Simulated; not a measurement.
# Angle-resolved view of the (100) face of fcc Rh (6-atom slab), part 2 of 3

Wanted: the bands by layer, the work function or ionisation potential, and valence spectra of the (100) face of fcc Rh (6-atom slab).

DFT, LDA, plane-wave PAW, default files, scalar-relativistic (the session's first sound run).

So far, work function, upper face (eV): step 3 (relaxation) 5.47.

**4. Layer-resolved bands, DOS and potential**

The main run: bands along the zone's path, each state's share in the top and middle regions, the DOS and the planar potential.

Input file input.yaml:

```yaml
crystal:
  lattice:
    - [2.6839652093, 0.0, 0.0]
    - [-2.6839652093, 2.6839652093, 0.0]
    - [0.0, 0.0, 22.48925]
  atoms:
    - { symbol: Rh, position: [1.0, 1.0, 0.703393573] }
    - { symbol: Rh, position: [1.0, 0.5, 0.6247325629] }
    - { symbol: Rh, position: [1.0, 1.0, 0.542194604] }
    - { symbol: Rh, position: [1.0, 0.5, 0.457805396] }
    - { symbol: Rh, position: [1.0, 1.0, 0.3752674371] }
    - { symbol: Rh, position: [1.0, 0.5, 0.296606427] }
kpoints:
  mp_grid: { grid: [20, 20, 1] }
scf:
  occupations: { method: fermi_dirac, width: 0.05 }
  n_extra_bands: 8
hamiltonian:
  xc: lda
  pseudopotentials: { kind: paw }
output:
  forces: true
  write_potential: true
  volumetric_format: []
  efg: { contact_densities: true }
  dos:
    projected: true
    de: 0.05
    e_range: [-30, 12]
    method: { smearing: { sigma: 0.15, scheme: gaussian } }
  eigenstates:
    kpoints:
      - [0.5, 0.0, 0.0]
      - [0.45833333, 0.0, 0.0]
      - [0.41666667, 0.0, 0.0]
      - [0.375, 0.0, 0.0]
      - [0.33333333, 0.0, 0.0]
      - [0.29166667, 0.0, 0.0]
      # [... 29 more points ...]
      - [0.05555556, 0.05555556, 0.0]
      - [0.02777778, 0.02777778, 0.0]
    e_range: [-8.0, 4.0]
    unfold:
      supercell_matrix: [[1, 0, 0], [0, 1, 0], [0, 0, 1]]
      layers:
        axis: 3
        edges: [0.118743, 0.416536, 0.416636, 0.583363, 0.583463, 0.881256]
```

Command:

```
$ dft run input.yaml --threads 4 --pin off --max-ram 12288MiB --backend cpu --events-out ev --progress --plain --runs-dir out
```

Elapsed: 16 s, on 4 threads of Arm Neoverse V1, shared host; peak memory 0.73 GiB; 63 s of CPU time.

This step gave:

- free energy: -37669.1749 eV
- energy at zero smearing: -37669.1434 eV
- smearing term TS: 0.06300 eV
- Fermi energy: 8.583 eV
- share of occupied states in no projected shell: 0.0114 of the occupied states in the window
- DOS at the Fermi level: 7.736 states/eV/cell
- work function, upper face: 5.472 eV
- work function, lower face: 5.472 eV

A(k,E), total over k along the path and E. Zero: Fermi level.

Ten even steps from '_' (0.0 eV⁻¹) to '@' (11.8 eV⁻¹), each cell a mean:
```
##++::......::++++--++**==--::------****::--::--++++--++**==
++**==::::--++##====::========++------..==::::==##====::++==
--**++::..----::==--::------::..----::--::==----::++----::--
__::##==::****==..--**----========**--------++====..--++----
++--++##++--++**%%##::::..__....==##--..::====****@@**::::..
..::::++++--++++==**::..______--++++++------==**++==++::..__
__..__==++++==++==::++====++==----__--==--::--::++--::++====
____....==--....::::--==------++......==##**--::..::::--==--
____::..--==--....--%%++::::++--::------::--==::..::==##==::
----....--####==++@@@@%%%%##++--::..--====++%%##==++@@@@%%%%
____::==--::::++==..::**%%##++------____====..::++==..--##%%
______==--....__..----::==++**--::__..--::==::..__..--::::==
::::++++++--::..::::..::____::====**==::--::::....::....::__
::--::==%%--________::..::--====::..--====--..________::__::
==::--**====--....::::::..____==**++----======::....::..--..
::==++------::::::==--..____..==++++++**==------::::==--____
==++==::..--------::::------------++**==--::--------::::----
++++::__....--====----==::::--____________....======----==::
--..______....::......__....________________....::......__..
____________..__..____________________________..__..________
______________..__..____________________________..__..______
____________..________________________________..____________
```
Columns: k along the path (Å⁻¹) from 0 to 6.61 (not evenly spaced); rows upwards: E (eV) from -7.7 to 0.772.

A(k,E), top over k along the path and E. Zero: Fermi level.

Values in eV⁻¹, 12 rows by 16 columns, each cell a mean:
```
2.41 1.19 0.98 2.12 2.46 1.95 2.28 1.68 1.53 1.51 1.46 1.31 1.97 2.46 1.95 2.28
1.79 2.09 1.24 1.38 1.34 1.40 1.28 1.44 1.32 1.76 1.60 1.51 1.56 1.34 1.40 1.28
1.32 2.54 2.03 2.45 2.81 1.45 0.67 0.68 1.65 2.67 1.01 1.72 2.53 2.81 1.45 0.67
0.39 1.11 1.76 1.59 1.29 1.75 1.50 1.52 1.71 0.72 1.98 1.32 1.40 1.29 1.75 1.50
0.22 0.46 1.74 1.05 0.98 2.49 1.70 1.74 1.24 0.85 1.43 2.24 1.14 0.98 2.49 1.70
0.72 0.96 1.51 2.00 1.91 2.03 3.19 2.55 1.19 0.83 0.88 1.85 2.00 1.91 2.03 3.19
0.29 1.31 1.24 0.63 0.58 0.93 0.91 1.38 1.42 1.25 1.13 1.30 0.67 0.58 0.93 0.91
1.50 1.58 2.42 0.60 0.34 0.57 0.83 1.02 1.77 1.10 1.99 1.64 0.47 0.34 0.57 0.83
1.63 1.91 1.18 1.56 1.41 1.66 0.61 0.76 1.85 2.50 1.96 1.45 1.68 1.41 1.66 0.61
1.72 0.56 0.40 1.15 1.47 0.96 1.18 1.01 0.24 0.54 0.18 0.47 1.17 1.47 0.96 1.18
0.37 0.03 0.11 0.60 0.59 0.34 0.08 0.06 0.02 0.03 0.03 0.11 0.60 0.59 0.34 0.08
0.02 0.01 0.02 0.24 0.31 0.10 0.02 0.02 0.01 0.01 0.01 0.02 0.25 0.31 0.10 0.02
```
Columns: k along the path (Å⁻¹) from 0 to 6.61 (not evenly spaced); rows upwards: E (eV) from -7.7 to 0.772.

A(k,E), middle over k along the path and E. Zero: Fermi level.

Values in eV⁻¹, 12 rows by 16 columns, each cell a mean:
```
2.9 1.0 0.5 1.1 1.3 1.3 1.6 1.5 2.0 1.8 2.3 1.1 1.1 1.3 1.3 1.6
0.6 1.9 0.9 1.4 1.7 1.4 1.4 1.2 0.9 1.4 0.6 1.2 1.4 1.7 1.4 1.4
1.6 2.1 1.4 2.3 2.6 1.6 0.9 0.6 0.8 1.7 0.5 1.5 2.3 2.6 1.6 0.9
0.3 1.1 2.8 1.9 1.7 1.2 1.6 1.7 1.5 0.9 1.5 1.2 1.7 1.7 1.2 1.6
0.3 0.5 1.0 1.2 0.9 1.7 0.7 1.1 1.3 1.1 2.1 1.8 1.3 0.9 1.7 0.7
0.8 1.1 1.3 1.8 1.9 3.1 3.3 2.2 1.8 1.0 1.3 2.3 1.8 1.9 3.1 3.3
0.3 1.2 1.8 0.9 0.8 1.2 1.6 2.3 1.3 1.0 1.1 1.6 1.0 0.8 1.2 1.6
1.3 1.3 2.3 0.7 0.5 0.6 0.9 1.2 1.3 0.9 1.2 1.1 0.6 0.5 0.6 0.9
0.9 2.3 1.5 1.0 0.9 1.1 0.4 0.4 2.6 2.9 3.0 1.9 1.1 0.9 1.1 0.4
2.7 1.0 0.6 1.6 1.8 1.5 1.5 1.5 0.5 0.9 0.3 0.7 1.7 1.8 1.5 1.5
0.6 0.0 0.2 0.5 0.6 0.5 0.1 0.1 0.0 0.0 0.0 0.2 0.5 0.6 0.5 0.1
0.0 0.0 0.0 0.5 0.4 0.2 0.0 0.0 0.0 0.0 0.0 0.0 0.5 0.4 0.2 0.0
```
Columns: k along the path (Å⁻¹) from 0 to 6.61 (not evenly spaced); rows upwards: E (eV) from -7.7 to 0.772.

Peaks of A(k,E) at the labelled points: for each region the eleven nearest the zero at most, each over 6 % of that point's highest, and the highest may be left out; weight and spread sum the levels within three half widths or 0.3 eV, so near peaks share levels. Peaks of the spectral function, the first 40 of 138 rows:

| point | weight on | E (eV) | A (1/eV) | weight near the peak | rms spread of levels (eV) |
| --- | --- | --- | --- | --- | --- |
| (½,0) | total | -5.42 | 13.18 | 2 | 0 |
| (½,0) | total | -4.86 | 12.95 | 2 | 0 |
| (½,0) | total | -4.24 | 12.56 | 2 | 0 |
| (½,0) | total | -2.78 | 12.77 | 2 | 0 |
| (½,0) | total | -1.06 | 12.91 | 4 | 0.118 |
| (½,0) | total | -0.84 | 13.33 | 4 | 0.118 |
| (½,0) | total | -0.06 | 12.86 | 2 | 0 |
| (½,0) | total | 0.44 | 24.83 | 4 | 0.005 |
| (½,0) | top | -5.8 | 4.355 | 1.125 | 0.093 |
| (½,0) | top | -5.42 | 5.444 | 0.833 | 0 |
| (½,0) | top | -4.86 | 5.04 | 0.78 | 0 |
| (½,0) | top | -4.24 | 3.929 | 0.624 | 0 |
| (½,0) | top | -2.78 | 3.983 | 0.623 | 0 |
| (½,0) | top | -1.08 | 5.148 | 1.301 | 0.114 |
| (½,0) | top | -0.84 | 3.369 | 1.301 | 0.114 |
| (½,0) | top | -0.06 | 5.875 | 0.924 | 0 |
| (½,0) | top | 0.44 | 7.627 | 1.225 | 0.005 |
| (½,0) | middle | -6 | 7.12 | 1.749 | 0.092 |
| (½,0) | middle | -5.82 | 4.783 | 1.749 | 0.092 |
| (½,0) | middle | -5.42 | 2.287 | 0.333 | 0 |
| (½,0) | middle | -4.86 | 2.875 | 0.44 | 0 |
| (½,0) | middle | -4.24 | 4.704 | 0.752 | 0 |
| (½,0) | middle | -2.78 | 4.8 | 0.752 | 0 |
| (½,0) | middle | -1.06 | 2.626 | 1.396 | 0.104 |
| (½,0) | middle | -0.84 | 6.588 | 1.396 | 0.104 |
| (½,0) | middle | -0.06 | 1.102 | 0.151 | 0 |
| (½,0) | middle | 0.44 | 9.569 | 1.55 | 0.005 |
| Γ | total | -1.42 | 7.5 | 2 | 0.117 |
| Γ | total | -1.18 | 9.69 | 5 | 0.174 |
| Γ | total | -1.12 | 10.11 | 5 | 0.174 |
| Γ | total | -0.96 | 13.73 | 6 | 0.194 |
| Γ | total | -0.68 | 13.63 | 5 | 0.209 |
| Γ | total | -0.38 | 6.954 | 3 | 0.135 |
| Γ | total | 0.12 | 13.3 | 4 | 0.105 |
| Γ | total | 0.34 | 14.12 | 5 | 0.159 |
| Γ | total | 0.56 | 8.972 | 4 | 0.135 |
| Γ | total | 0.64 | 8.821 | 4 | 0.151 |
| Γ | top | -1.76 | 5.271 | 0.825 | 0.008 |
| Γ | top | -1.42 | 2.287 | 0.788 | 0.114 |
| Γ | top | -1.18 | 4.146 | 1.859 | 0.166 |

The DOS has structure finer than the step of the table below, so its rows give means over 0.5 eV, whole bins alone (the curve runs from -9.72 to 0.475 eV). Peaks (eV: height): total -5.22: 9.86, -2.83: 14.2, -0.82: 10.7; Rh 4d -5.22: 8.60, -4.22: 8.32, -2.83: 13.4, -0.82: 10.0; Rh 5s -5.53: 1.41, -2.83: 0.615, -0.82: 0.526; Rh 5p* -4.22: 0.163, -2.92: 0.249, -2.02: 0.210, -0.72: 0.171.

* holds the states left over by the projection beside any projected weight of its own. DOS against E, zero at the Fermi level; means over each step; values in states/eV/cell:

| E (eV) | total | Rh 4d | Rh 5s | Rh 5p* |
| --- | --- | --- | --- | --- |
| -8.5 | 3.9e-5 | 0 | 3.9e-5 | 2.8e-7 |
| -8.0 | 0.0798 | 4.2e-4 | 0.0787 | 7.1e-4 |
| -7.5 | 0.258 | 0.00385 | 0.250 | 0.00355 |
| -7.0 | 0.465 | 0.0263 | 0.429 | 0.00950 |
| -6.5 | 1.20 | 0.532 | 0.651 | 0.0188 |
| -6.0 | 5.41 | 4.22 | 1.14 | 0.0458 |
| -5.5 | 9.35 | 7.97 | 1.29 | 0.0896 |
| -5.0 | 8.71 | 7.66 | 0.941 | 0.107 |
| -4.5 | 7.62 | 6.99 | 0.497 | 0.127 |
| -4.0 | 7.15 | 6.70 | 0.324 | 0.126 |
| -3.5 | 7.40 | 6.88 | 0.402 | 0.121 |
| -3.0 | 11.5 | 10.8 | 0.532 | 0.206 |
| -2.5 | 8.88 | 8.29 | 0.435 | 0.155 |
| -2.0 | 8.63 | 8.05 | 0.390 | 0.184 |
| -1.5 | 8.70 | 8.15 | 0.401 | 0.149 |
| -1.0 | 9.28 | 8.68 | 0.460 | 0.146 |
| -0.5 | 9.26 | 8.69 | 0.419 | 0.153 |
| 0.0 | 8.38 | 7.79 | 0.475 | 0.118 |

This run's widths, added to any smearing of the DOS itself: Gaussian 0.15 eV, Lorentzian 0.2 eV plus 0.03 an eV of depth. Table of intensity by binding energy, zero at the Fermi level; values in % of the maximum within 13 eV:

| binding energy (eV) | 21.2 eV | 150 eV | 400 eV | 1486.7 eV | 8047.8 eV |
| --- | --- | --- | --- | --- | --- |
| -1.0 | 2.76 | 2.90 | 2.75 | 2.64 | 2.64 |
| -0.5 | 5.74 | 6.07 | 5.72 | 5.44 | 5.41 |
| 0.0 | 41.0 | 43.4 | 40.8 | 38.8 | 38.6 |
| 0.5 | 86.8 | 93.5 | 86.2 | 80.4 | 78.0 |
| 1.0 | 87.0 | 92.8 | 86.5 | 81.8 | 80.2 |
| 1.5 | 81.8 | 86.3 | 81.4 | 77.7 | 76.3 |
| 2.0 | 84.6 | 91.0 | 83.9 | 78.5 | 76.5 |
| 2.5 | 83.4 | 86.5 | 83.1 | 80.2 | 79.5 |
| 3.0 | 92.1 | 91.1 | 92.2 | 93.0 | 93.4 |
| 3.5 | 65.1 | 63.4 | 65.3 | 66.9 | 68.4 |
| 4.0 | 62.6 | 61.6 | 62.7 | 63.5 | 64.5 |
| 4.5 | 64.9 | 64.7 | 65.1 | 65.4 | 68.1 |
| 5.0 | 64.3 | 62.2 | 65.0 | 67.7 | 75.5 |
| 5.5 | 57.7 | 52.6 | 58.8 | 64.4 | 76.6 |
| 6.0 | 32.2 | 28.4 | 33.1 | 37.8 | 49.9 |
| 6.5 | 10.1 | 9.59 | 10.6 | 12.2 | 20.6 |
| 7.0 | 3.84 | 4.02 | 4.11 | 4.76 | 10.3 |
| 7.5 | 2.19 | 2.32 | 2.34 | 2.69 | 6.05 |
| 8.0 | 1.48 | 1.51 | 1.54 | 1.72 | 3.22 |
| 8.5 | 1.09 | 1.07 | 1.11 | 1.19 | 1.68 |
| 9.0 | 0.846 | 0.830 | 0.861 | 0.910 | 1.18 |
| 9.5 | 0.682 | 0.668 | 0.692 | 0.726 | 0.902 |

Maxima picked by a test of local sharpness, so broad peaks and shoulders can be missing; peaks within 0.45 eV of a curve's cut are left out. Valence peaks, by row:

| photon energy (eV) | binding energy (eV) | height (% of the maximum within 13 eV) | main shell | its share (%) |
| --- | --- | --- | --- | --- |
| 21.2 | 5.1 | 64.77 | Rh 4d | 99.88 |
| 21.2 | 4.25 | 68.01 | Rh 4d | 99.92 |
| 21.2 | 2.85 | 100 | Rh 4d | 99.92 |
| 21.2 | 2 | 84.64 | Rh 4d | 99.92 |
| 21.2 | 1.7 | 84.78 | Rh 4d | 99.92 |
| 21.2 | 0.8 | 92.07 | Rh 4d | 99.93 |
| 150 | 4.25 | 67.71 | Rh 4d | 98.62 |
| 150 | 2.8 | 100 | Rh 4d | 98.95 |
| 150 | 2 | 91.13 | Rh 4d | 98.93 |
| 150 | 1.75 | 90.5 | Rh 4d | 98.83 |
| 150 | 0.8 | 98.3 | Rh 4d | 98.68 |
| 400 | 5.15 | 65.63 | Rh 4d | 98.82 |
| 400 | 4.25 | 68.08 | Rh 4d | 99.5 |
| 400 | 2.85 | 100 | Rh 4d | 99.59 |
| 400 | 2 | 84.01 | Rh 4d | 99.58 |
| 400 | 1.7 | 84.28 | Rh 4d | 99.56 |
| 400 | 0.8 | 91.53 | Rh 4d | 99.53 |
| 1487 | 5.2 | 69.39 | Rh 4d | 97.61 |
| 1487 | 4.25 | 68.16 | Rh 4d | 98.93 |
| 1487 | 2.85 | 100 | Rh 4d | 99.08 |
| 1487 | 1.7 | 79.79 | Rh 4d | 99.03 |
| 1487 | 0.8 | 86.37 | Rh 4d | 99.02 |
| 8048 | 5.3 | 79.45 | Rh 4d | 79.91 |
| 8048 | 4.25 | 68.85 | Rh 4d | 90.56 |
| 8048 | 2.85 | 100 | Rh 4d | 91.63 |
| 8048 | 1.7 | 78.27 | Rh 4d | 91.36 |
| 8048 | 0.8 | 84.59 | Rh 4d | 91.31 |

The planar mean, electrostatic potential oscillates, so the rows of the table below give means over windows of 1.83 Å about each position, cut where the curve ends. Its maxima inside the range that stand out by 2 % of the span (Å: eV): 7.6: -5.15, 9.4: -3.96, 11.2: -3.14, 13.1: -3.96, 14.9: -5.15. Its minima: 6.6: -21.8, 8.4: -22.4, 10.3: -22.2, 12.2: -22.2, 14.1: -22.4, 15.9: -21.8.

From the Fermi level. Table of planar mean, electrostatic potential by z; means over each step:

| z (Å) | planar mean, electrostatic potential (eV) |
| --- | --- |
| 0.92 | 5.47 |
| 2.75 | 5.47 |
| 4.58 | 4.96 |
| 6.41 | -11.9 |
| 8.23 | -14.1 |
| 10.07 | -13.6 |
| 11.89 | -13.3 |
| 13.73 | -13.7 |
| 15.55 | -13.7 |
| 17.38 | 3.18 |
| 19.21 | 5.46 |
| 21.05 | 5.47 |

Shapes are the site's partial DOS without matrix elements, which overweights lines from ligand s bands. Intensity, Rh L-beta2 against emission energy less the core level's binding energy, zero at the Fermi level; read off at these points:

| emission energy less the core level's binding energy (eV) | intensity, Rh L-beta2 (% of the unpolarised maximum) |
| --- | --- |
| -9.50 | 7.74 |
| -9.00 | 9.42 |
| -8.50 | 11.8 |
| -8.00 | 15.1 |
| -7.50 | 20.2 |
| -7.00 | 28.0 |
| -6.50 | 39.6 |
| -6.00 | 54.1 |
| -5.50 | 68.2 |
| -5.00 | 78.3 |
| -4.50 | 84.7 |
| -4.00 | 89.7 |
| -3.50 | 94.8 |
| -3.00 | 99.0 |
| -2.62 | 100.0 |
| -2.50 | 99.8 |
| -2.00 | 97.5 |
| -1.50 | 93.6 |
| -1.00 | 86.9 |
| -0.50 | 74.9 |
| 0.00 | 57.6 |
| 0.50 | 40.2 |
| 1.00 | 27.7 |

Sums over each group's atoms; left-over states aren't shared out by site. Site centres, by row:

| group | element | shell | occupied states | centre of occupied part (eV) | centre up to the window's top (eV) |
| --- | --- | --- | --- | --- | --- |
| layer 1 | Rh | 5s | 0.7328 | -3.337 | -3.003 |
| layer 1 | Rh | 4d | 8.166 | -2.43 | -2.155 |
| layer 2 | Rh | 5s | 0.7333 | -4.888 | -4.661 |
| layer 2 | Rh | 4d | 8.076 | -3.322 | -2.936 |
| layer 3 | Rh | 5s | 0.7547 | -4.631 | -4.465 |
| layer 3 | Rh | 4d | 8.109 | -3.128 | -2.787 |
| middle | Rh | 5s | 0.7547 | -4.631 | -4.465 |
| middle | Rh | 4d | 8.109 | -3.128 | -2.787 |
| other layers | Rh | 5s | 1.466 | -4.113 | -3.81 |
| other layers | Rh | 4d | 16.24 | -2.873 | -2.544 |

Shapes are the site's partial DOS without matrix elements, which overweights lines from ligand s bands. Emission peaks, by row:

| line | energy (eV) | height (%) |
| --- | --- | --- |
| Rh L-beta2 | -2.65 | 100 |

Recipe: projected DOS times atomic cross section and asymmetry factor (unpolarised light, 54.7° from the beam), occupied states only, Fermi edge at 300 K, a Lorentzian width of 0.2 eV growing by 0.03 eV per eV of binding energy, and a resolution of 0.15 eV. Each atom is damped by exp[−depth/(λ cos θ)], θ = 75° from the normal, λ from the universal curve. Curves are cut 10 eV under the photon energy, above any shell that the free atom's threshold puts out of reach, or at the lower edge of the window: 9.8 eV at 21.2 eV, 9.8 eV at 150 eV, 9.8 eV at 400 eV, 9.8 eV at 1486.7 eV and 9.8 eV at 8047.8 eV. A star in tables and legends marks shells that hold the states left over by the projection (1.1 % of the filled ones), a stand-in for orbitals that the files don't project on. Matrix elements of the solid and inelastic losses aren't modelled, nor non-dipole terms, which matter above 3 keV.

How the area divides among the shells (%):

| shell | 21.2 eV | 150 eV | 400 eV | 1486.7 eV | 8047.8 eV |
| --- | --- | --- | --- | --- | --- |
| Rh 5s | 0.0 | 1.8 | 0.7 | 1.5 | 13.5 |
| Rh 4d | 99.9 | 98.1 | 99.3 | 98.4 | 86.1 |

Cross sections used, in Mb an electron:

| shell | 21.2 eV | 150 eV | 400 eV | 1486.7 eV | 8047.8 eV |
| --- | --- | --- | --- | --- | --- |
| Rh 5s | 0.015 | 0.0092 | 0.0023 | 2.5e-4 | 9.4e-6 |
| Rh 4d | 3.0 | 0.045 | 0.031 | 0.0015 | 5.4e-6 |

Regions along c: top from 13.1 to 19.8 Å, middle from 9.4 to 13.1 Å.

States with weight above 0.08 nearest the zero at (½,0) of the zone, within the window kept, -7.9 to 0.8 eV (levels that the program groups as degenerate share a row):

| E (eV) | weight, total | weight, top | weight, middle |
| --- | --- | --- | --- |
| -5.81 | 2.00 | 0.65 | 0.69 |
| -5.42 | 2.00 | 0.83 | 0.33 |
| -4.86 | 2.00 | 0.78 | 0.44 |
| -4.23 | 2.00 | 0.62 | 0.75 |
| -2.78 | 2.00 | 0.62 | 0.75 |
| -1.07 | 2.00 | 0.81 | 0.38 |
| -0.83 | 2.00 | 0.49 | 1.02 |
| -0.05 | 2.00 | 0.92 | 0.15 |
| 0.44 | 2.00 | 0.59 | 0.81 |
| 0.46 | 2.00 | 0.63 | 0.74 |

States with weight above 0.08 nearest the zero at Γ of the zone, within the window kept, -7.9 to 0.8 eV (levels that the program groups as degenerate share a row):

| E (eV) | weight, total | weight, top | weight, middle |
| --- | --- | --- | --- |
| -1.11 | 1.00 | 0.29 | 0.41 |
| -0.96 | 1.00 | 0.34 | 0.32 |
| -0.94 | 1.00 | 0.44 | 0.12 |
| -0.68 | 2.00 | 0.56 | 0.87 |
| -0.39 | 1.00 | 0.23 | 0.55 |
| 0.12 | 1.00 | 0.36 | 0.28 |
| 0.13 | 1.00 | 0.19 | 0.63 |
| 0.34 | 2.00 | 0.91 | 0.17 |
| 0.55 | 1.00 | 0.48 | 0.04 |
| 0.65 | 1.00 | 0.38 | 0.25 |

States with weight above 0.08 nearest the zero at (0,½) of the zone, within the window kept, -7.9 to 0.8 eV (levels that the program groups as degenerate share a row):

| E (eV) | weight, total | weight, top | weight, middle |
| --- | --- | --- | --- |
| -3.29 | 2.00 | 0.55 | 0.90 |
| -3.07 | 2.00 | 0.76 | 0.48 |
| -2.89 | 2.00 | 0.83 | 0.34 |
| -2.68 | 2.00 | 0.87 | 0.26 |
| -1.97 | 2.00 | 0.59 | 0.83 |
| -1.63 | 2.00 | 0.76 | 0.48 |
| -0.66 | 2.00 | 0.48 | 1.04 |
| -0.09 | 2.00 | 0.65 | 0.69 |
| 0.21 | 2.00 | 0.91 | 0.19 |
| 0.62 | 2.00 | 0.65 | 0.70 |

States with weight above 0.08 nearest the zero at (½,½) of the zone, within the window kept, -7.9 to 0.8 eV (levels that the program groups as degenerate share a row):

| E (eV) | weight, total | weight, top | weight, middle |
| --- | --- | --- | --- |
| -3.29 | 2.00 | 0.55 | 0.90 |
| -3.07 | 2.00 | 0.76 | 0.48 |
| -2.89 | 2.00 | 0.83 | 0.34 |
| -2.68 | 2.00 | 0.87 | 0.26 |
| -1.97 | 2.00 | 0.59 | 0.83 |
| -1.63 | 2.00 | 0.76 | 0.48 |
| -0.66 | 2.00 | 0.48 | 1.04 |
| -0.09 | 2.00 | 0.65 | 0.69 |
| 0.21 | 2.00 | 0.91 | 0.19 |
| 0.62 | 2.00 | 0.65 | 0.70 |

The largest force component on a free atom is 0.018 eV/Å, so the atoms are at rest for these settings too. At the Fermi level the DOS is 7.74 states/eV a cell, and on the broadened curves Rh 4d holds 92 % of the total there.

[end of part 2 of 3]

[Logs are printed without paths, hosts, clocks, repeated set-up lines and the standing remarks that a program may print on its own settings, such as how far it seeks lower states.]

[Hosts, paths, dates, database ids (printed as entryN), source tags and the programs' standing remarks are cut or masked in the printed files.]

[Maps of the electrostatic potential energy from the program leave out the sawtooth potential of an applied field or a dipole correction, so their vacuum need not be flat; work functions include it.]
